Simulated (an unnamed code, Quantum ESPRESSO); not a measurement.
# BAs: band edges in two programs, part 2 of 5

Wanted: the same band-edge quantities of BAs from two programs at one cell.

Quantum ESPRESSO 7.5 and the unnamed code; DFT LDA, scalar-relativistic, plane waves, GBRV ultrasoft pseudopotentials (the session's first sound run).

So far, gap on the ground-state mesh (eV): step 2 (ground state, Quantum ESPRESSO) 1.08.

**3. Bands over the whole zone, Quantum ESPRESSO**

Transport needs the bands over the whole zone. They are solved at fixed density on 24×24×10 points, with empty bands.

Contents of nscf.in:

```
&CONTROL
  verbosity = 'high'
  calculation = 'nscf'
  prefix      = 'x'
  outdir      = './tmp'
  pseudo_dir  = './pseudo'
/
&SYSTEM
  nbnd = 18
  ibrav       = 0
  nat         = 4
  ntyp        = 2
  ecutwfc     = 40.0
  ecutrho     = 240.0
  occupations = 'fixed'
/
&ELECTRONS
  diago_full_acc = .true.
  diago_thr_init = 1.0d-9
  conv_thr         = 1.0d-12
  mixing_beta      = 0.7
  electron_maxstep = 100
/
ATOMIC_SPECIES
 B      10.8100  B.upf
 As     74.9216  As.upf
CELL_PARAMETERS angstrom
     3.340624229    0.000000000    0.000000000
    -1.670312115    2.893065447    0.000000000
     0.000000000    0.000000000    5.531452361
ATOMIC_POSITIONS crystal
 B      0.333333333   0.666666667   0.374548370
 B      0.666666667   0.333333333   0.874548370
 As     0.333333333   0.666666667   0.000450630
 As     0.666666667   0.333333333   0.500450630
K_POINTS automatic
 24 24 10 0 0 0
```

The run is started by

```bash
OMP_NUM_THREADS=1 mpirun -n 4 pw.x -nk 4 -in nscf.in > nscf.out
```

The log of the run:

```text
[banner, memory and clock lines left out]
Program PWSCF v.7.5

     Atomic positions and unit cell read from directory:
     ./tmp/x.save/

     Message from routine setup:
     using ibrav=0 with symmetry is DISCOURAGED, use correct ibrav instead

     G-vector sticks info

     bravais-lattice index     =            0
     lattice parameter (alat)  =       6.3129  a.u.
     unit-cell volume          =     360.7627 (a.u.)^3
     number of atoms/cell      =            4
     number of atomic types    =            2
     number of electrons       =        16.00
     number of Kohn-Sham states=           18
     kinetic-energy cutoff     =      40.0000  Ry
     charge density cutoff     =     240.0000  Ry
     Exchange-correlation= SLA  PZ   NOGX NOGC
                           (   1   1   0   0   0   0   0)

     celldm(1)=   6.312865  celldm(2)=   0.000000  celldm(3)=   0.000000
     celldm(4)=   0.000000  celldm(5)=   0.000000  celldm(6)=   0.000000

     crystal axes: (cart. coord. in units of alat)
               a(1) = (   1.000000   0.000000   0.000000 )
               a(2) = (  -0.500000   0.866025   0.000000 )
               a(3) = (   0.000000   0.000000   1.655814 )

     reciprocal axes: (cart. coord. in units 2 pi/alat)
               b(1) = (  1.000000  0.577350 -0.000000 )
               b(2) = (  0.000000  1.154701  0.000000 )
               b(3) = (  0.000000 -0.000000  0.603933 )

     PseudoPot. # 1 for B  read from file:
     ./pseudo/B.upf
     Pseudo is Ultrasoft + core correction, Zval =  3.0
     Using radial grid of  781 points,  4 beta functions with:
                l(1) =   0
                l(2) =   0
                l(3) =   1
                l(4) =   1
     Q(r) pseudized with  8 coefficients,  rinner =    1.100   1.100   1.100

     PseudoPot. # 2 for As read from file:
     ./pseudo/As.upf
     Pseudo is Ultrasoft + core correction, Zval =  5.0
     Using radial grid of  875 points,  6 beta functions with:
                l(1) =   0
                l(2) =   0
                l(3) =   1
                l(4) =   1
                l(5) =   2
                l(6) =   2
     Q(r) pseudized with  8 coefficients,  rinner =    1.300   1.300   1.300
                                                       1.300   1.300

     atomic species   valence    mass     pseudopotential
     B                 3.00    10.81000     B ( 1.00)
     As                5.00    74.92160     As( 1.00)

     12 Sym. Ops. (no inversion) found ( 6 have fractional translation)

   Cartesian axes

     site n.     atom                  positions (alat units)
         1        B      tau(   1) = (  -0.0000000   0.5773503   0.6201824  )
         2        B      tau(   2) = (   0.5000000   0.2886751   1.4480894  )
         3        As     tau(   3) = (  -0.0000000   0.5773503   0.0007462  )
         4        As     tau(   4) = (   0.5000000   0.2886751   0.8286532  )

   Crystallographic axes

     site n.     atom                  positions (cryst. coord.)
         1        B      tau(   1) = (  0.3333333  0.6666667  0.3745484  )
         2        B      tau(   2) = (  0.6666667  0.3333333  0.8745484  )
         3        As     tau(   3) = (  0.3333333  0.6666667  0.0004506  )
         4        As     tau(   4) = (  0.6666667  0.3333333  0.5004506  )

     number of k points=   366
                       cart. coord. in units 2pi/alat
        k(    1) = (   0.0000000   0.0000000   0.0000000), wk =   0.0003472
        k(    2) = (   0.0000000   0.0000000   0.0603933), wk =   0.0006944
        k(    3) = (   0.0000000   0.0000000   0.1207865), wk =   0.0006944
        k(    4) = (   0.0000000   0.0000000   0.1811798), wk =   0.0006944
        k(    5) = (   0.0000000   0.0000000   0.2415730), wk =   0.0006944
        k(    6) = (   0.0000000   0.0000000  -0.3019663), wk =   0.0003472
        [...]

                       cryst. coord.
        k(    1) = (   0.0000000   0.0000000   0.0000000), wk =   0.0003472
        k(    2) = (   0.0000000   0.0000000   0.1000000), wk =   0.0006944
        k(    3) = (   0.0000000   0.0000000   0.2000000), wk =   0.0006944
        k(    4) = (   0.0000000   0.0000000   0.3000000), wk =   0.0006944
        k(    5) = (   0.0000000   0.0000000   0.4000000), wk =   0.0006944
        k(    6) = (   0.0000000   0.0000000  -0.5000000), wk =   0.0003472
        [...]

     Dense  grid:    22647 G-vectors     FFT dimensions: (  32,  32,  54)

     Smooth grid:    12325 G-vectors     FFT dimensions: (  25,  25,  48)

     The potential is recalculated from file :
     ./tmp/x.save/charge-density

     Starting wfcs are   16 randomized atomic wfcs +    2 random wfcs

     Band Structure Calculation
     Davidson diagonalization with overlap

     Computing kpt #:     1  of    92 on this pool

     Computing kpt #:     2  of    92 on this pool

     Computing kpt #:     3  of    92 on this pool

     Computing kpt #:     4  of    92 on this pool

     Computing kpt #:     5  of    92 on this pool

     Computing kpt #:     6  of    92 on this pool

     Computing kpt #:     7  of    92 on this pool

     Computing kpt #:     8  of    92 on this pool

     Computing kpt #:     9  of    92 on this pool

     Computing kpt #:    10  of    92 on this pool

     Computing kpt #:    11  of    92 on this pool

     Computing kpt #:    12  of    92 on this pool

     Computing kpt #:    13  of    92 on this pool

     Computing kpt #:    14  of    92 on this pool

     Computing kpt #:    15  of    92 on this pool

     Computing kpt #:    16  of    92 on this pool

[...]
Computing kpt #:    85  of    92 on this pool

     Computing kpt #:    86  of    92 on this pool

     Computing kpt #:    87  of    92 on this pool

     Computing kpt #:    88  of    92 on this pool

     Computing kpt #:    89  of    92 on this pool

     Computing kpt #:    90  of    92 on this pool

     Computing kpt #:    91  of    92 on this pool

     Computing kpt #:    92  of    92 on this pool

     ethr =  1.00E-09,  avg # of iterations = 50.1

     End of band structure calculation

          k = 0.0000 0.0000 0.0000 (  1521 PWs)   bands (ev):

    -6.9553  -4.1094  -0.2811   6.7501   6.7501   8.4792   8.8747   8.8747
    11.1497  11.5978  11.5978  11.9757  14.1845  14.6425  14.6425  17.6073
    18.8184  18.8184

          k = 0.0000 0.0000 0.0604 (  1539 PWs)   bands (ev):

    -6.9143  -4.2629  -0.0456   6.7855   6.7855   8.0602   8.7845   8.7845
    11.1784  11.6861  11.6861  12.1569  14.2962  14.5448  14.5448  17.6720
    18.9481  18.9481

          k = 0.0000 0.0000 0.1208 (  1569 PWs)   bands (ev):

    -6.7918  -4.6364   0.5729   6.8909   6.8909   7.0997   8.5493   8.5493
    11.2637  11.9213  11.9213  12.3402  14.2796  14.2796  14.7319  17.8495
    18.8400  19.3303

          k = 0.0000 0.0000 0.1812 (  1551 PWs)   bands (ev):

    -6.5893  -5.0921   1.4336   5.9426   7.0630   7.0630   8.2365   8.2365
    11.4033  12.2500  12.2500  12.2704  13.9071  13.9071  15.4773  18.1207
    18.4119  19.9459

     [... levels at further points cut ...]
          k = 0.3333 0.5774-0.3020 (  1524 PWs)   bands (ev):

    -2.9474  -2.9474   0.2836   0.2836   2.5994   2.5994   5.9977   5.9977
    11.6369  11.6369  13.6951  13.6951  16.2584  16.2584  18.2247  18.2247
    18.5828  18.5828

     highest occupied, lowest unoccupied level (ev):     8.8747    9.9178

     XML data file, pseudopotentials, collected wavefunctions
```

Hardware: 4 MPI ranks of Intel Xeon Platinum 8488C (Sapphire Rapids), shared host.

This step gave:

```yaml
gap_on_the_band_mesh: 1.043 eV
```

**4. Effective masses, Quantum ESPRESSO**

The curvature is taken from levels at small steps around each extremum, in 13 directions and at two step lengths.

bands.in, as its differences from nscf.in of step 3:

```diff
@@ -2,3 +2,3 @@
   verbosity = 'high'
-  calculation = 'nscf'
+  calculation = 'bands'
   prefix      = 'x'
@@ -35,3 +35,12 @@
  As     0.666666667   0.333333333   0.500450630
-K_POINTS automatic
- 24 24 10 0 0 0
+K_POINTS crystal
+ 159
+   0.000000000 -0.500000000  0.000000000 1
+   0.021267074 -0.510633537  0.000000000 1
+   0.000000000 -0.481582173  0.000000000 1
+   0.000000000 -0.500000000  0.035214319 1
+   0.015038092 -0.494495676  0.000000000 1
+   0.015038092 -0.520542416  0.000000000 1
+   0.015038092 -0.507519046  0.024900284 1
+   0.015038092 -0.507519046 -0.024900284 1
+      [... 151 more points cut here ...]
```

The run is started by

```bash
OMP_NUM_THREADS=1 mpirun -n 4 pw.x -nk 4 -in bands.in > bands.out
```

The log of the run:

```text
[banner, memory and clock lines left out]
Program PWSCF v.7.5

     Atomic positions and unit cell read from directory:
     ./tmp/x.save/

     Message from routine setup:
     using ibrav=0 with symmetry is DISCOURAGED, use correct ibrav instead

     G-vector sticks info

     bravais-lattice index     =            0
     lattice parameter (alat)  =       6.3129  a.u.
     unit-cell volume          =     360.7627 (a.u.)^3
     number of atoms/cell      =            4
     number of atomic types    =            2
     number of electrons       =        16.00
     number of Kohn-Sham states=           18
     kinetic-energy cutoff     =      40.0000  Ry
     charge density cutoff     =     240.0000  Ry
     Exchange-correlation= SLA  PZ   NOGX NOGC
                           (   1   1   0   0   0   0   0)

     celldm(1)=   6.312865  celldm(2)=   0.000000  celldm(3)=   0.000000
     celldm(4)=   0.000000  celldm(5)=   0.000000  celldm(6)=   0.000000

     crystal axes: (cart. coord. in units of alat)
               a(1) = (   1.000000   0.000000   0.000000 )
               a(2) = (  -0.500000   0.866025   0.000000 )
               a(3) = (   0.000000   0.000000   1.655814 )

     reciprocal axes: (cart. coord. in units 2 pi/alat)
               b(1) = (  1.000000  0.577350 -0.000000 )
               b(2) = (  0.000000  1.154701  0.000000 )
               b(3) = (  0.000000 -0.000000  0.603933 )

     PseudoPot. # 1 for B  read from file:
     ./pseudo/B.upf
     Pseudo is Ultrasoft + core correction, Zval =  3.0
     Using radial grid of  781 points,  4 beta functions with:
                l(1) =   0
                l(2) =   0
                l(3) =   1
                l(4) =   1
     Q(r) pseudized with  8 coefficients,  rinner =    1.100   1.100   1.100

     PseudoPot. # 2 for As read from file:
     ./pseudo/As.upf
     Pseudo is Ultrasoft + core correction, Zval =  5.0
     Using radial grid of  875 points,  6 beta functions with:
                l(1) =   0
                l(2) =   0
                l(3) =   1
                l(4) =   1
                l(5) =   2
                l(6) =   2
     Q(r) pseudized with  8 coefficients,  rinner =    1.300   1.300   1.300
                                                       1.300   1.300

     atomic species   valence    mass     pseudopotential
     B                 3.00    10.81000     B ( 1.00)
     As                5.00    74.92160     As( 1.00)

     12 Sym. Ops. (no inversion) found ( 6 have fractional translation)

   Cartesian axes

     site n.     atom                  positions (alat units)
         1        B      tau(   1) = (  -0.0000000   0.5773503   0.6201824  )
         2        B      tau(   2) = (   0.5000000   0.2886751   1.4480894  )
         3        As     tau(   3) = (  -0.0000000   0.5773503   0.0007462  )
         4        As     tau(   4) = (   0.5000000   0.2886751   0.8286532  )

   Crystallographic axes

     site n.     atom                  positions (cryst. coord.)
         1        B      tau(   1) = (  0.3333333  0.6666667  0.3745484  )
         2        B      tau(   2) = (  0.6666667  0.3333333  0.8745484  )
         3        As     tau(   3) = (  0.3333333  0.6666667  0.0004506  )
         4        As     tau(   4) = (  0.6666667  0.3333333  0.5004506  )

     number of k points=   159
                       cart. coord. in units 2pi/alat
        k(    1) = (   0.0000000  -0.5773503   0.0000000), wk =   0.0125786
        k(    2) = (   0.0212671  -0.5773503   0.0000000), wk =   0.0125786
        k(    3) = (   0.0000000  -0.5560832   0.0000000), wk =   0.0125786
        k(    4) = (   0.0000000  -0.5773503   0.0212671), wk =   0.0125786
        k(    5) = (   0.0150381  -0.5623122   0.0000000), wk =   0.0125786
        k(    6) = (   0.0150381  -0.5923884   0.0000000), wk =   0.0125786
        [...]

                       cryst. coord.
        k(    1) = (   0.0000000  -0.5000000   0.0000000), wk =   0.0125786
        k(    2) = (   0.0212671  -0.5106335   0.0000000), wk =   0.0125786
        k(    3) = (   0.0000000  -0.4815822   0.0000000), wk =   0.0125786
        k(    4) = (   0.0000000  -0.5000000   0.0352143), wk =   0.0125786
        k(    5) = (   0.0150381  -0.4944957   0.0000000), wk =   0.0125786
        k(    6) = (   0.0150381  -0.5205424   0.0000000), wk =   0.0125786
        [...]

     Dense  grid:    22647 G-vectors     FFT dimensions: (  32,  32,  54)

     Smooth grid:    12325 G-vectors     FFT dimensions: (  25,  25,  48)

     The potential is recalculated from file :
     ./tmp/x.save/charge-density

     Starting wfcs are   16 randomized atomic wfcs +    2 random wfcs

     Band Structure Calculation
     Davidson diagonalization with overlap

     Computing kpt #:     1  of    40 on this pool

     Computing kpt #:     2  of    40 on this pool

     Computing kpt #:     3  of    40 on this pool

     Computing kpt #:     4  of    40 on this pool

     Computing kpt #:     5  of    40 on this pool

     Computing kpt #:     6  of    40 on this pool

     Computing kpt #:     7  of    40 on this pool

     Computing kpt #:     8  of    40 on this pool

     Computing kpt #:     9  of    40 on this pool

     Computing kpt #:    10  of    40 on this pool

     Computing kpt #:    11  of    40 on this pool

     Computing kpt #:    12  of    40 on this pool

     Computing kpt #:    13  of    40 on this pool

     Computing kpt #:    14  of    40 on this pool

     Computing kpt #:    15  of    40 on this pool

     Computing kpt #:    16  of    40 on this pool

[...]
Computing kpt #:    33  of    40 on this pool

     Computing kpt #:    34  of    40 on this pool

     Computing kpt #:    35  of    40 on this pool

     Computing kpt #:    36  of    40 on this pool

     Computing kpt #:    37  of    40 on this pool

     Computing kpt #:    38  of    40 on this pool

     Computing kpt #:    39  of    40 on this pool

     Computing kpt #:    40  of    40 on this pool

     ethr =  1.00E-09,  avg # of iterations = 54.8

     End of band structure calculation

          k = 0.0000-0.5774 0.0000 (  1566 PWs)   bands (ev):

    -4.1555  -2.8484   0.2240   1.5532   2.5718   4.5430   4.7604   6.7804
     9.9178  12.5794  13.0405  13.4596  14.7849  16.2897  18.4309  19.7148
    20.1390  21.3781

          k = 0.0213-0.5774 0.0000 (  1566 PWs)   bands (ev):

    -4.1509  -2.8469   0.2289   1.5557   2.5747   4.5088   4.7591   6.7471
     9.9673  12.5723  12.9570  13.5777  14.8063  16.2880  18.4283  19.7082
    20.1278  21.3457

          k = 0.0000-0.5561 0.0000 (  1553 PWs)   bands (ev):

    -4.1850  -2.8327   0.2151   1.5914   2.5546   4.5480   4.7854   6.7852
     9.9222  12.5838  13.0440  13.4603  14.7574  16.3221  18.4184  19.7074
    20.1193  21.3699

          k = 0.0000-0.5774 0.0213 (  1562 PWs)   bands (ev):

    -4.1516  -2.8506   0.2090   1.5341   2.6018   4.5478   4.7835   6.7694
     9.9228  12.4932  13.0716  13.4800  14.8142  16.1830  18.5222  19.7602
    20.1131  21.3891

     [... levels at further points cut ...]
          k = 0.0092-0.0092-0.0092 (  1525 PWs)   bands (ev):

    -6.9524  -4.1115  -0.2738   6.7342   6.7461   8.4651   8.8585   8.8682
    11.1631  11.5978  11.6064  11.9840  14.1978  14.6404  14.6479  17.6163
    18.7904  18.8157

     XML data file, pseudopotentials, collected wavefunctions
```

This step gave:

```yaml
gap: 1.043 eV
least_direct_gap_at_the_extrema: 2.275 eV
```

Principal masses from central differences at 0.008 and 0.03 1/Å; none where several bands meet, where no mass tensor could be fitted or where the gap at the point is too small for a parabola; 0.04 and 0.08 1/Å away from Γ, extrapolated to zero step, since the plane-wave count jumps with k. Band extrema:

```
      band  point      k1      k2  k3  valleys in the zone  degeneracy  E - E_VBM (eV)  direct gap there (eV)  m1 (m_e)  m2 (m_e)  m3 (m_e)  DOS mass of one valley (m_e)  conductivity mass (m_e)  non-parabolicity (1/eV)
conduction      M       0    -0.5   0                    3           1           1.043                  3.137     0.122      1.21      1.38                         0.589                    0.309                        -
conduction      K  0.3333  0.3333   0                    2           1           1.173                  5.855     0.243     0.419     0.419                          0.35                    0.338                        -
   valence      Γ       0       0   0                    1           2               0                  2.275         -         -         -                             -                        -                        -
```

Cartesian directions of the cell. Directional masses, by row:

```
      band  point  branch from the edge  offset from the edge (eV)  m along 100 (m_e)  m along 010 (m_e)  m along 001 (m_e)  m along 110 (m_e)  m along 101 (m_e)  m along 011 (m_e)  m along 111 (m_e)
conduction      M                     1                          0              0.122               1.38               1.21              0.225              0.222               1.29              0.309
conduction      K                     1                          0              0.419              0.419              0.243              0.419              0.308              0.308              0.338
   valence      Γ                     1                          0               0.53               0.53              0.524               0.53              0.527              0.527              0.528
   valence      Γ                     2                          0              0.162              0.162              0.524              0.162              0.248              0.248              0.211
```

The refined gap is 1.043 eV, 39 meV under the value on the ground-state mesh, which misses an extremum.

[end of part 2 of 5]

[Launcher and loader lines and one remark on files are left out of these logs.]

[Logs are printed without paths, hosts, clocks, repeated set-up lines and the standing remarks that a program may print on its own settings, such as how far it seeks lower states.]

[Hosts, paths, dates, database ids (printed as entryN), source tags and the programs' standing remarks are cut or masked in the printed files.]
